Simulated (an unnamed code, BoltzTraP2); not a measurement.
# Band extrema and thermoelectric coefficients of CrAgS2

How do electrons and holes move in CrAgS2? Find the band edges, their curvature and the transport coefficients against doping.

Calculated with the unnamed code; DFT PBEsol, scalar-relativistic, plane waves, PAW.

The database entry behind the starting cell differs from later determinations by our own check (c about 0.3 % short), so it need not match the best structure at ambient conditions.

## 1. Set-up

The structure is trigonal, space group R3m (No. 160). Conventional cell: a = 3.497 Å, b = 3.497 Å, c = 20.481 Å, α = 90.00°, β = 90.00°, γ = 120.00°. Nearest to Cr lie 6 S at 2.39 to 2.45 Å. Nearest to Ag lie 4 S at 2.36 to 2.71 Å. Nearest to S lie 1 Ag at 2.36 Å and 3 Cr at 2.39 Å. S has 3 Cr at 2.45 Å and 3 Ag at 2.71 Å nearest. Farther neighbours and most contacts between anions are not listed.

Structure file:

```cif
data_structure
_symmetry_space_group_name_H-M 'R3m:H'
_symmetry_Int_Tables_number 160
_cell_length_a 3.4974
_cell_length_b 3.4974
_cell_length_c 20.4810
_cell_angle_alpha 90.000
_cell_angle_beta 90.000
_cell_angle_gamma 120.000
_cell_volume 216.96
loop_
_atom_site_label
_atom_site_type_symbol
_atom_site_symmetry_multiplicity
_atom_site_Wyckoff_symbol
_atom_site_fract_x
_atom_site_fract_y
_atom_site_fract_z
_atom_site_occupancy
Cr1 Cr 3 a 0.00000 0.00000 0.00000 1
Ag1 Ag 3 a 0.66667 0.33333 0.17733 1
S1 S 3 a 0.66667 0.33333 0.06203 1
S2 S 3 a 0.00000 0.00000 0.26590 1
```

## 2. A first look on a coarse mesh

A cheap first run: it tells metal from semiconductor and sets the mesh and the occupations of what follows.

Contents of input.yaml:

```yaml
crystal:
  lattice:
    - [1.7487, 1.009612, 6.827]
    - [-1.7487, 1.009612, 6.827]
    - [0.0, -2.019225, 6.827]
  atoms:
    - { symbol: Cr, position: [1.0, 0.0, 0.0], spin: 3.0 }
    - { symbol: Ag, position: [0.844, 0.844, 0.844] }
    - { symbol: S, position: [0.7287, 0.7287, 0.7287] }
    - { symbol: S, position: [0.2659, 0.2659, 0.2659] }
kpoints:
  mp_grid: { grid: [6, 6, 6] }
hamiltonian:
  xc: pbesol
scf:
  occupations: { method: gaussian, width: 0.05 }
output:
  forces: true
  stress: true
  eigenvalues: true
  populations: true
magnetization:
  spin_polarized: true
```

Started as:

```bash
$ dft run input.yaml --threads 2 --pin off --max-ram 5120MiB --backend cpu --events-out ev --progress --plain --runs-dir out
```

Numbers of over 12 decimals in the logs are rounded to 6 here.

The program printed:

```text
basis.fft_grid_basis auto: the FFT boxes are laid along the combinations [[1, 0, -1], [0, 1, -1], [0, 0, 1]] of the cell's own vectors, 3.497, 3.497 and 7.119 Å long. The dense box has 24×24×48 points. Along the cell's own vectors, as sized, it would have 48×48×48, 4.00 times as many. Of the 6 symmetry operations that the crystal satisfies within crystal.symmetry.tolerance (time reversal apart; of a slab, those that  [...]
Engine: dft, x86_64-unknown-linux-gnu
Pseudopotentials: kind: paw
Pseudopotential: Cr, paw, valence charge 14, recommended cutoff 420 eV (normal), Cr.paw
Pseudopotential: Ag, paw, valence charge 19, recommended cutoff 420 eV (normal), Ag.paw
Pseudopotential: S, paw, valence charge 6, recommended cutoff 420 eV (normal), S.paw
Functional definition: PBEsol
  exchange = pbesol_x
  correlation = pbesol_c
Crystal: 4 atoms, lattice volume = 72.319 Å³
Basis set: ecut = 420 eV, 1415 PW (Γ), FFT grids on a1−a3, a2−a3, a3, exchange–correlation on 48×48×96 points (8 copies of the dense FFT grid, shifted against one another)
Bands: 29, of which v1, the nominal top of the filled ones, is band 23 counted from 1 (22 counted from 0)
Symmetry: 6 space group operations
Space group: R3m (ITA 160), of the structure as read, at distance tolerance 4.2e-5 Å
Magnetic group: BNS 160.65 (UNI 1295), of the structure as read, at distance tolerance 4.2e-5 Å
k-points: 32 of 216 (time reversal used)
Non-local potential: Cr, projectors of the file, l = 0: 3, l = 1: 2, l = 2: 3, l = 3: 1
Non-local potential: Ag, projectors of the file, l = 0: 3, l = 1: 2, l = 2: 2, l = 3: 1
Non-local potential: S, projectors of the file, l = 0: 2, l = 1: 2, l = 2: 2
PAW form: soft (Blöchl's): semilocal exchange-correlation on the pseudo side does not see the compensation charge
PAW frozen core: Cr, regenerated for the run's functional, and the local potential with it (the file was generated under x = pbe(κ = 0.804, μ = 0.219515), c = pbe(β = 0.066725))
PAW frozen core: Ag, regenerated for the run's functional, and the local potential with it (the file was generated under x = pbe(κ = 0.804, μ = 0.219515), c = pbe(β = 0.066725))
PAW frozen core: S, regenerated for the run's functional, and the local potential with it (the file was generated under x = pbe(κ = 0.804, μ = 0.219515), c = pbe(β = 0.066725))
PAW one-centre angular grid: Cr, 590 points (default); XC on 64 Gauss nodes
PAW one-centre angular grid: Ag, 590 points (default); XC on 64 Gauss nodes
PAW one-centre angular grid: S, 110 points (default); XC on 64 Gauss nodes
Initial density: superposition of atomic densities (chi_scale 0.1, normalization cell, long waves kept (reshape's long-wave potential 0.20 eV rms))
Starting moments: Σ|m| = 3 μB on 1 of 4 sites
Initial wavefunctions: pseudopotential atomic-orbital guess
Functional: x = pbesol(κ = 0.804, μ = 0.123457), c = pbesol(β = 0.046)
SCF iter   1: F=—  HF=-12644.733478 eV  |F-HF|=—  |Δ(HF+E_count)|=         —  Δρ=4.03e-2 (↑4.03e-2 ↓3.54e-2)  dr2=1.02e1  dr2_m=2.30e-1  M=2.997 μB ∫|m|=3.177 μB  β_m=0.30  ethr=3.10e-3  ⟨swp⟩=5.3  Hψ=7350  notcnv=0
Mixer restart at iter 1: flushing history
preconditioner: auto → Resta (q_TF=auto, 2.521 Å⁻¹)  ε∞=10.6  [insulator: Δε(μ)=0.110 eV  Ē_g=7.608 eV  σ=0.050 eV  W_gap=0.88  n_scr=22 (ndim 8)  ℏωp=23.5 eV  f_vac=0.000  D(μ)=0.19/eV (n_scr^D=0)  ε∞_Penn≈10.6]
spin=Collinear: Resta preconditioning applied to the charge; magnetization (m = ρ↑ − ρ↓) channel mixes plain (no charge-response kernel on spin).
SCF iter   2: F=—  HF=-12643.621870 eV  |F-HF|=—  |Δ(HF+E_count)|=    1.11e0  Δρ=2.06e-2 (↑2.06e-2 ↓2.00e-2)  dr2=2.60e0  dr2_m=1.19e-1  M=3.000 μB ∫|m|=3.193 μB  β_m=0.41  ethr=3.10e-3  ⟨swp⟩=2.3  Hψ=3144  notcnv=0  defer=95
SCF iter   3: F=—  HF=-12643.154921 eV  |F-HF|=—  |Δ(HF+E_count)|=   4.67e-1  Δρ=1.07e-2 (↑1.07e-2 ↓1.02e-2)  dr2=5.83e-1  dr2_m=3.69e-2  M=3.000 μB ∫|m|=3.233 μB  β_m=0.52  ethr=3.10e-3  ⟨swp⟩=2.1  Hψ=2722  notcnv=0  defer=92
SCF iter   4: F=—  HF=-12643.048027 eV  |F-HF|=—  |Δ(HF+E_count)|=   1.07e-1  Δρ=2.67e-3 (↑2.52e-3 ↓2.67e-3)  dr2=2.54e-2  dr2_m=8.78e-5  M=3.000 μB ∫|m|=3.257 μB  β_m=0.57  ethr=1.30e-3  ⟨swp⟩=2.4  Hψ=2696  notcnv=0  defer=92
SCF iter   5: F=—  HF=-12643.048371 eV  |F-HF|=—  |Δ(HF+E_count)|=         —  Δρ=1.50e-3 (↑1.25e-3 ↓1.50e-3)  dr2=7.19e-3  dr2_m=1.51e-4  M=3.000 μB ∫|m|=3.264 μB  β_m=0.57  ethr=5.64e-5  ⟨swp⟩=2.1  Hψ=2802  notcnv=0  defer=89
Mixer restart at iter 5: flushing history
SCF iter   6: F=—  HF=-12643.049052 eV  |F-HF|=—  |Δ(HF+E_count)|=   6.81e-4  Δρ=7.89e-4 (↑7.89e-4 ↓7.49e-4)  dr2=1.89e-3  dr2_m=8.30e-5  M=3.000 μB ∫|m|=3.266 μB  β_m=0.79  ethr=1.60e-5  ⟨swp⟩=1.6  Hψ=2014  notcnv=0  defer=90
SCF iter   7: F=—  HF=-12643.049836 eV  |F-HF|=—  |Δ(HF+E_count)|=   7.84e-4  Δρ=2.87e-4 (↑2.87e-4 ↓2.70e-4)  dr2=3.15e-4  dr2_m=2.93e-6  M=3.000 μB ∫|m|=3.266 μB  β_m=0.79  ethr=4.20e-6  ⟨swp⟩=2.9  Hψ=3140  notcnv=0  defer=90
SCF iter   8: F=—  HF=-12643.049887 eV  |F-HF|=—  |Δ(HF+E_count)|=   5.10e-5  Δρ=2.11e-4 (↑2.11e-4 ↓1.63e-4)  dr2=1.84e-4  dr2_m=7.32e-7  M=3.000 μB ∫|m|=3.267 μB  β_m=0.88  ethr=7.00e-7  ⟨swp⟩=2.2  Hψ=2795  notcnv=0  defer=90
SCF iter   9: F=—  HF=-12643.049897 eV  |F-HF|=—  |Δ(HF+E_count)|=   1.09e-5  Δρ=1.98e-4 (↑1.98e-4 ↓1.00e-4)  dr2=5.38e-5  dr2_m=2.61e-6  M=3.000 μB ∫|m|=3.265 μB  β_m=0.69  ethr=4.09e-7  ⟨swp⟩=2.6  Hψ=2971  notcnv=0  defer=90
SCF iter  10: F=—  HF=-12643.049871 eV  |F-HF|=—  |Δ(HF+E_count)|=   2.69e-5  Δρ=9.15e-5 (↑9.15e-5 ↓4.96e-5)  dr2=1.71e-5  dr2_m=3.44e-7  M=3.000 μB ∫|m|=3.266 μB  β_m=0.85  ethr=1.20e-7  ⟨swp⟩=2.4  Hψ=3079  notcnv=0  defer=90
SCF iter  11: F=—  HF=-12643.049870 eV  |F-HF|=—  |Δ(HF+E_count)|=   4.75e-7  Δρ=2.56e-5 (↑2.56e-5 ↓1.55e-5)  dr2=1.44e-6  dr2_m=2.13e-8  M=3.000 μB ∫|m|=3.266 μB  β_m=0.92  ethr=3.79e-8  ⟨swp⟩=1.5  Hψ=2001  notcnv=0  defer=90
SCF iter  12: F=—  HF=-12643.049870 eV  |F-HF|=—  |Δ(HF+E_count)|=   1.24e-8  Δρ=1.56e-6 (↑1.54e-6 ↓1.56e-6)  dr2=1.19e-8  dr2_m=7.90e-11  M=3.000 μB ∫|m|=3.266 μB  β_m=0.96  ethr=3.20e-9  ⟨swp⟩=2.7  Hψ=3085  notcnv=0  defer=90
SCF iter  13: F=-12643.049870 eV  HF=-12643.049870 eV  |F-HF|=5.46e-11  |Δ(HF+E_count)|=   4.39e-9  Δρ=4.63e-7 (↑4.63e-7 ↓4.57e-7)  dr2=7.93e-10  dr2_m=5.92e-12  M=3.000 μB ∫|m|=3.266 μB  ethr=2.64e-11  ⟨swp⟩=8.6  Hψ=7115  notcnv=0
SCF 1 converged in 13 iterations: F = -12643.049870 eV  dr2 = 7.93e-10
  greatest PAW one-centre occupation: 1.001 electrons in one spin orbital (limit 2), on the Ag atom at site 1 (counted from 0), in its partial waves of l = 0
SCF converged after 13 iterations
Magnetization: 3.0000 μB (24.0000 up, 21.0000 down)
Absolute magnetization: 3.2688 μB (∫|ρ↑−ρ↓|, with the PAW one-centre terms)
Spin contamination: 0.0650 ħ² per cell (⟨S²⟩ above its minimum at these occupations)
Per-site moments (μB) at R_I (Å): [(2.660993, 0.984091), (0.00730351, 0.974102), (-0.060028, 0.974102), (-0.021295, 1.009126)]
Free energy (F): -12643.049870 eV
Harris-Foulkes:  -12643.049870 eV  (|F-HF|=5.46e-11)
Internal energy: -12643.049870 eV  (E = F + TS)
E sigma→0 (E₀):  -12643.049870 eV
Fermi energy:    10.480989 eV
--- Per-component energies (eV) ---
  E_band       = -582.410347
  E_kinetic    = 1082.085522
  E_local      = -5024.419654  (includes V_loc(G=0)·N_el)
  E_nonlocal   = 224.405408
  E_hartree    = 2191.840883
  E_xc         = -512.378517
  E_vxc        = -583.808789  (∫ρ·V_xc dr)
  E_paw        = -6173.552630  (= ΣΔE_a)
  E_vpaw       = -664.354553  (= ΣTr[D̂ρ^β])
  E_aug_tail   = 0.000663  (compensation charges beyond the density's cutoff)
  E_ewald      = -4431.638183
  E_core_change = 0.606637  (= ΣΔE_core)
  E_smearing   = -0.000000  (= −TS)
  E_closure    = 0.000000  (closes the sum)
  Σ components = -12643.049870   (vs F -12643.049870, Δ=0.00e0)
--- Forces (eV/Å), atoms counted from 1 ---
  atom   1  Cr     0.00000000     0.00000000    -0.08931212
  atom   2  Ag     0.00000000    -0.00000001     0.42237688
  atom   3  S      0.00000000     0.00000001    -0.57659292
  atom   4  S      0.00000000    -0.00000001     0.24352703
  max |Σ_I F_I| component: 1.14e-6 eV/Å
--- Stress (GPa, compression-positive) ---
       -3.318824      -0.000000       0.000000
       -0.000000      -3.318824       0.000000
        0.000000       0.000000      -4.491796
  P = ⅓ Tr σ = -3.7098 GPa (-37.098 kbar)
--- Band table (eV; the first three rows and the last of 64) ---
  k-point 0 ↑: bands = [... 19 lower, 8.8776, 8.8776, 9.0253, 9.9941, 9.9941, 12.1135, 12.3820, 12.3820, ... 2 higher]
  k-point 1 ↑: bands = [... 19 lower, 8.5203, 8.8897, 9.3673, 9.6472, 10.1641, 11.4057, 12.1577, 13.1071, ... 2 higher]
  k-point 2 ↑: bands = [... 19 lower, 8.3822, 8.6506, 9.0231, 9.7891, 9.8652, 11.2727, 12.0140, 14.1958, ... 2 higher]
  k-point 31 ↓: bands = [... 19 lower, 9.6143, 9.6143, 11.5037, 11.5037, 12.1378, 13.7423, 13.7423, 14.0393, ... 2 higher]
--- Löwdin populations: 4 sites ---
  site symbol       q [e]    m [muB]
     0     Cr     13.3441     3.0371
     1     Ag     18.4802     0.0311
     2      S      6.3863    -0.0949
     3      S      6.5329    -0.0194
  spilling = 0.005701 (of n_electrons = 45.000000)
```

The job ended after 5.8 s (2 threads of Intel Xeon 6975P-C (Granite Rapids), shared host; peak memory 0.44 GiB; 11 s of CPU time).

In the SCF lines HF is the Harris–Foulkes energy and dr2 the Hartree energy of the density residual, in eV; the loop may stop once dr2 is under the threshold and the program's other checks hold. Hψ counts applications of the Hamiltonian.

Numbers from this step:

```yaml
free_energy: -12643.0499 eV
magnetization: 3.000 μB
absolute_magnetization: 3.269 μB
site_moments: 2.661, 0.007304, -0.06003, -0.02129 μB
pressure: -3.710 GPa
energy_per_atom: -3160.7625 eV
volume_per_atom: 18.08 Å³
gap_by_spin: 0.7554, 0.7882 eV
vbm_k: 0, 0.1667, -0.1667
cbm_k: 0, -0.5, -0.5
gap_on_the_ground_state_mesh: 0.6022 eV
direct_gap_on_the_ground_state_mesh: 0.9574 eV
```

Site moment by atom:

```tsv
atom	site moment (μB)
Cr1	2.66
Ag2	0.01
S3	-0.06
S4	-0.02
```

Force by atom:

```tsv
atom	x (eV/Å)	y (eV/Å)	z (eV/Å)	size
Cr1	0.000	0.000	-0.089	0.089
Ag2	0.000	0.000	0.422	0.422
S3	0.000	0.000	-0.577	0.577
S4	0.000	0.000	0.244	0.244
```

The cell starts stretched (-3.7 GPa), and the mesh shows a gap of 0.60 eV.

## 3. The cell as tabulated

The cell keeps its given size, so that the results do not carry the functional's error in volume. The ions relax in it.

input.yaml, the sections that differ from step 2:

```yaml
crystal:
  lattice:
    - [1.7487, 1.009612, 6.827]
    - [-1.7487, 1.009612, 6.827]
    - [0.0, -2.019225, 6.827]
  atoms:
    - { symbol: Cr, position: [1.0, 0.0, 0.0], spin: 2.93 }
    - { symbol: Ag, position: [0.844, 0.844, 0.844] }
    - { symbol: S, position: [0.7287, 0.7287, 0.7287] }
    - { symbol: S, position: [0.2659, 0.2659, 0.2659] }
kpoints:
  mp_grid: { grid: [9, 9, 9] }
scf:
  occupations: { method: gaussian, width: 0.02 }
relax:
  adjacent_minimum: "off"
  f_tol: 0.001
  max_steps: 60
# hamiltonian, output, magnetization: as in step 2
```

The program printed:

```text
Warning: output.stress: scf.convergence.dr2_threshold = 1e-9 eV (the default of a walk held to its f_tol) is looser than the 4e-10 eV advised for a printed stress (1e-10 eV for each atom of the cell: 4). What an SCF threshold leaves in a stress goes as its square root, and in the free energy as the threshold itself, and one threshold admits the most on a small cell: [figures from the program's tests cut] Every solve  [...]
[...]
Crystal: 4 atoms, lattice volume = 72.319 Å³
Basis set: ecut = 420 eV, 1415 PW (Γ), FFT grids on a1−a3, a2−a3, a3, exchange–correlation on 48×48×96 points (8 copies of the dense FFT grid, shifted against one another)
Bands: 29, of which v1, the nominal top of the filled ones, is band 23 counted from 1 (22 counted from 0)
Symmetry: 6 space group operations
[...]
k-points: 85 of 729 (time reversal used)
[...]
Starting moments: Σ|m| = 2.93 μB on 1 of 4 sites
[...]
SCF iter   1: F=—  HF=-12644.713729 eV  |F-HF|=—  |Δ(HF+E_count)|=         —  Δρ=3.93e-2 (↑3.93e-2 ↓3.63e-2)  dr2=1.03e1  dr2_m=2.12e-1  M=2.989 μB ∫|m|=3.096 μB  β_m=0.30  ethr=3.10e-3  ⟨swp⟩=5.8  Hψ=19922  notcnv=0
[...]
spin=Collinear: Kerker preconditioning applied to the charge; magnetization (m = ρ↑ − ρ↓) channel mixes plain (no charge-response kernel on spin).
SCF iter   2: F=—  HF=-12643.845670 eV  |F-HF|=—  |Δ(HF+E_count)|=   8.68e-1  Δρ=2.28e-2 (↑2.28e-2 ↓2.09e-2)  dr2=3.95e0  dr2_m=1.24e-1  M=3.000 μB ∫|m|=3.123 μB  β_m=0.45  ethr=3.10e-3  ⟨swp⟩=2.0  Hψ=8220  notcnv=0  defer=258
[...]
SCF iter  13: F=-12643.054180 eV  HF=-12643.054180 eV  |F-HF|=1.09e-11  |Δ(HF+E_count)|=   4.47e-9  Δρ=4.04e-7 (↑3.91e-7 ↓4.04e-7)  dr2=8.28e-10  dr2_m=3.32e-12  M=3.000 μB ∫|m|=3.261 μB  ethr=3.12e-11  ⟨swp⟩=8.7  Hψ=17911  notcnv=0
SCF 1 converged in 13 iterations: F = -12643.054180 eV  dr2 = 8.28e-10
[...]
relax step   1: F+E_penalty+E_count = -12643.05418035 eV  Δ(F+E_penalty+E_count) = +0.000e0 eV  max|allowed force component| = 5.743e-1 eV/Å  Δτ_max = 0.0000 Å  (13 SCF iters, dr2 threshold 1.00e-7 eV, accepted)
[...]
Starting moments: Σ|m| = 2.93 μB on 1 of 4 sites; this step starts from the density that it was given
[...]
iter 1 solved again at ethr=4.12e-6 eV; its pass at ethr=3.10e-3 eV (dr2=1.85e-3 eV) is discarded
[...]
SCF iter   6: F=-12643.071169 eV  HF=-12643.071179 eV  |F-HF|=1.06e-5  |Δ(HF+E_count)|=   1.40e-5  Δρ=6.05e-5 (↑6.05e-5 ↓4.34e-5)  dr2=1.16e-5  dr2_m=6.26e-8  M=3.000 μB ∫|m|=3.250 μB  ethr=1.63e-8  ⟨swp⟩=6.7  Hψ=19540  notcnv=0
SCF 2 converged in 6 iterations: F = -12643.071169 eV  dr2 = 1.16e-5
relax step   2: F+E_penalty+E_count = -12643.07116854 eV  Δ(F+E_penalty+E_count) = -1.699e-2 eV  max|allowed force component| = 1.955e-1 eV/Å  Δτ_max = 0.0239 Å  (6 SCF iters, dr2 threshold 2.06e-5 eV, accepted)
SCF iter   1: F=—  HF=-12643.074011 eV  |F-HF|=—  |Δ(HF+E_count)|=         —  Δρ=1.07e-3 (↑1.07e-3 ↓6.14e-4)  dr2=4.96e-4  dr2_m=3.02e-4  M=3.000 μB ∫|m|=3.246 μB  β_m=0.65  ethr=1.78e-5  ⟨swp⟩=3.2  Hψ=11883  notcnv=0  defer=236
[...]
SCF iter   6: F=-12643.074273 eV  HF=-12643.074274 eV  |F-HF|=1.23e-6  |Δ(HF+E_count)|=   1.32e-6  Δρ=1.94e-5 (↑1.94e-5 ↓1.56e-5)  dr2=1.35e-6  dr2_m=3.74e-9  M=3.000 μB ∫|m|=3.246 μB  ethr=1.23e-9  ⟨swp⟩=6.1  Hψ=17835  notcnv=0
SCF 3 converged in 6 iterations: F = -12643.074273 eV  dr2 = 1.35e-6
relax step   3: F+E_penalty+E_count = -12643.07427300 eV  Δ(F+E_penalty+E_count) = -3.104e-3 eV  max|allowed force component| = 2.172e-2 eV/Å  Δτ_max = 0.0171 Å  (6 SCF iters, dr2 threshold 2.39e-6 eV, accepted)
[...]
relax step   4: F+E_penalty+E_count = -12643.07430471 eV  Δ(F+E_penalty+E_count) = -3.171e-5 eV  max|allowed force component| = 6.960e-3 eV/Å  Δτ_max = 0.0015 Å  (5 SCF iters, dr2 threshold 2.95e-8 eV, accepted)
[...]
relax step   5: F+E_penalty+E_count = -12643.07430740 eV  Δ(F+E_penalty+E_count) = -2.696e-6 eV  max|allowed force component| = 1.866e-3 eV/Å  Δτ_max = 0.0005 Å  (5 SCF iters, dr2 threshold 3.03e-9 eV, accepted)
SCF iter   1: F=—  HF=-12643.074307 eV  |F-HF|=—  |Δ(HF+E_count)|=         —  Δρ=1.38e-5 (↑1.38e-5 ↓7.03e-6)  dr2=1.95e-8  dr2_m=6.32e-8  M=3.000 μB ∫|m|=3.246 μB  β_m=0.65  ethr=4.19e-10  ⟨swp⟩=2.2  Hψ=10660  notcnv=0
[...]
SCF iter   4: F=-12643.074308 eV  HF=-12643.074308 eV  |F-HF|=6.66e-10  |Δ(HF+E_count)|=  8.00e-11  Δρ=4.27e-7 (↑4.27e-7 ↓3.38e-7)  dr2=7.13e-10  dr2_m=5.80e-12  M=3.000 μB ∫|m|=3.246 μB  ethr=1.09e-12  ⟨swp⟩=4.0  Hψ=17034  notcnv=0
SCF 6 converged in 4 iterations: F = -12643.074308 eV  dr2 = 7.13e-10
relax step   6: F+E_penalty+E_count = -12643.07430757 eV  Δ(F+E_penalty+E_count) = -1.682e-7 eV  max|allowed force component| = 2.499e-5 eV/Å  Δτ_max = 0.0001 Å  (4 SCF iters, accepted)
SCF converged after 4 iterations
Magnetization: 3.0000 μB (24.0000 up, 21.0000 down)
Absolute magnetization: 3.2480 μB (∫|ρ↑−ρ↓|, with the PAW one-centre terms)
[...]
Per-site moments (μB) at R_I (Å): [(2.636408, 0.979796), (0.012191, 1.003565), (-0.054378, 0.979796), (-0.015346, 1.000823)]
Free energy (F): -12643.074308 eV
[...]
Internal energy: -12643.074308 eV  (E = F + TS)
E sigma→0 (E₀):  -12643.074308 eV
Fermi energy:    10.468128 eV
[...]
--- Forces (eV/Å), atoms counted from 1 ---
  atom   1  Cr     0.00000000     0.00000000    -0.00001834
  atom   2  Ag     0.00000000    -0.00000000     0.00000051
  atom   3  S      0.00000000    -0.00000000     0.00002447
  atom   4  S     -0.00000000     0.00000000    -0.00000872
  max |Σ_I F_I| component: 2.08e-6 eV/Å
--- Stress (GPa, compression-positive) ---
       -2.631542       0.000000       0.000000
        0.000000      -2.631542       0.000000
        0.000000       0.000000      -4.930126
  P = ⅓ Tr σ = -3.3977 GPa (-33.977 kbar)
--- Band table (eV; the first three rows and the last of 170) ---
  k-point 0 ↑: bands = [... 19 lower, 8.8732, 8.8732, 9.0946, 9.9508, 9.9508, 11.9886, 12.4839, 12.4839, ... 2 higher]
  k-point 1 ↑: bands = [... 19 lower, 8.6592, 8.9141, 9.2703, 9.6760, 10.0841, 11.8393, 12.3563, 12.5998, ... 2 higher]
  k-point 2 ↑: bands = [... 19 lower, 8.3624, 8.8934, 9.4064, 9.7317, 10.1208, 11.1976, 12.1718, 13.3775, ... 2 higher]
  k-point 84 ↓: bands = [... 19 lower, 8.9000, 9.3118, 11.5102, 11.7684, 12.3204, 12.9839, 13.6923, 14.2828, ... 2 higher]
--- Relaxed structure (6 steps of the walk, 6 accepted, 0 SCFs on fresh bases) ---
  F+E_penalty+E_count = -12643.07430757 eV   max|allowed force component| = 2.499e-5 eV/Å
  atoms:
    - { symbol: Cr, position: [0.999169, -0.000830983, -0.000830983] }
    - { symbol: Ag, position: [0.845696, 0.845696, 0.845696] }
    - { symbol: S, position: [0.726909, 0.726909, 0.726909] }
    - { symbol: S, position: [0.266826, 0.266826, 0.266826] }
--- Löwdin populations: 4 sites ---
  site symbol       q [e]    m [muB]
     0     Cr     13.3576     3.0144
     1     Ag     18.4839     0.0357
     2      S      6.3830    -0.0861
     3      S      6.5184    -0.0113
  spilling = 0.005714 (of n_electrons = 45.000000)
```

Elapsed: 53 s, on 2 threads; peak memory 0.61 GiB; 1.7 min of CPU time.

Relaxation path:

```tsv
step	energy less that of the first step (eV)	largest force component (eV/Å)
1	0.0000	0.5743
2	-0.0170	0.1955
3	-0.0201	0.0217
4	-0.0201	0.0070
5	-0.0201	0.0019
6	-0.0201	0.0000
```

Forces are held to the 6 operations that the run works with; a distortion that breaks them can't arise in this run.

The atoms that moved most (Å):

```tsv
atom	dx	dy	dz	length
S3	0.000	0.000	-0.037	0.037
Ag2	0.000	0.000	0.035	0.035
S4	0.000	0.000	0.019	0.019
Cr1	0.000	0.000	-0.017	0.017
```

Final coordinates:

```cif
data_structure
_symmetry_space_group_name_H-M 'P 1'
_symmetry_Int_Tables_number 1
_cell_length_a 7.1194
_cell_length_b 7.1194
_cell_length_c 7.1194
_cell_angle_alpha 28.438
_cell_angle_beta 28.438
_cell_angle_gamma 28.438
_cell_volume 72.32
loop_
_atom_site_label
_atom_site_type_symbol
_atom_site_fract_x
_atom_site_fract_y
_atom_site_fract_z
_atom_site_occupancy
Cr1 Cr 0.99917 0.99917 0.99917 1
Ag2 Ag 0.84570 0.84570 0.84570 1
S3 S 0.72691 0.72691 0.72691 1
S4 S 0.26683 0.26683 0.26683 1
```

Numbers from this step:

| Property | Result |
| --- | --- |
| free energy | -12643.0743 eV |
| absolute magnetization | 3.248 μB |
| site moments | 2.636, 0.01219, -0.05438, -0.01535 μB |
| pressure | -3.398 GPa |
| energy per atom | -3160.7686 eV |
| gap by spin | 0.7986, 0.8304 eV |
| VBM k | 0, 0.1111, -0.1111 |
| CBM k | 0.1111, -0.4444, -0.4444 |
| gap on the ground-state mesh | 0.6427 eV |
| direct gap on the ground-state mesh | 0.8182 eV |

Site moment by atom:

```tsv
atom	site moment (μB)
Cr1	2.64
Ag2	0.01
S3	-0.05
S4	-0.02
```

The relaxation ends 5.0 meV an atom lower, with a largest force component of 2.5e-5 eV/Å.

(Continued in part 2 of 3.)

[Launcher and loader lines and one remark on files are left out of these logs.]

[Logs are printed without paths, hosts, clocks, repeated set-up lines and the standing remarks that a program may print on its own settings, such as how far it seeks lower states.]

[Hosts, paths, dates, database ids (printed as entryN), source tags and the programs' standing remarks are cut or masked in the printed files.]
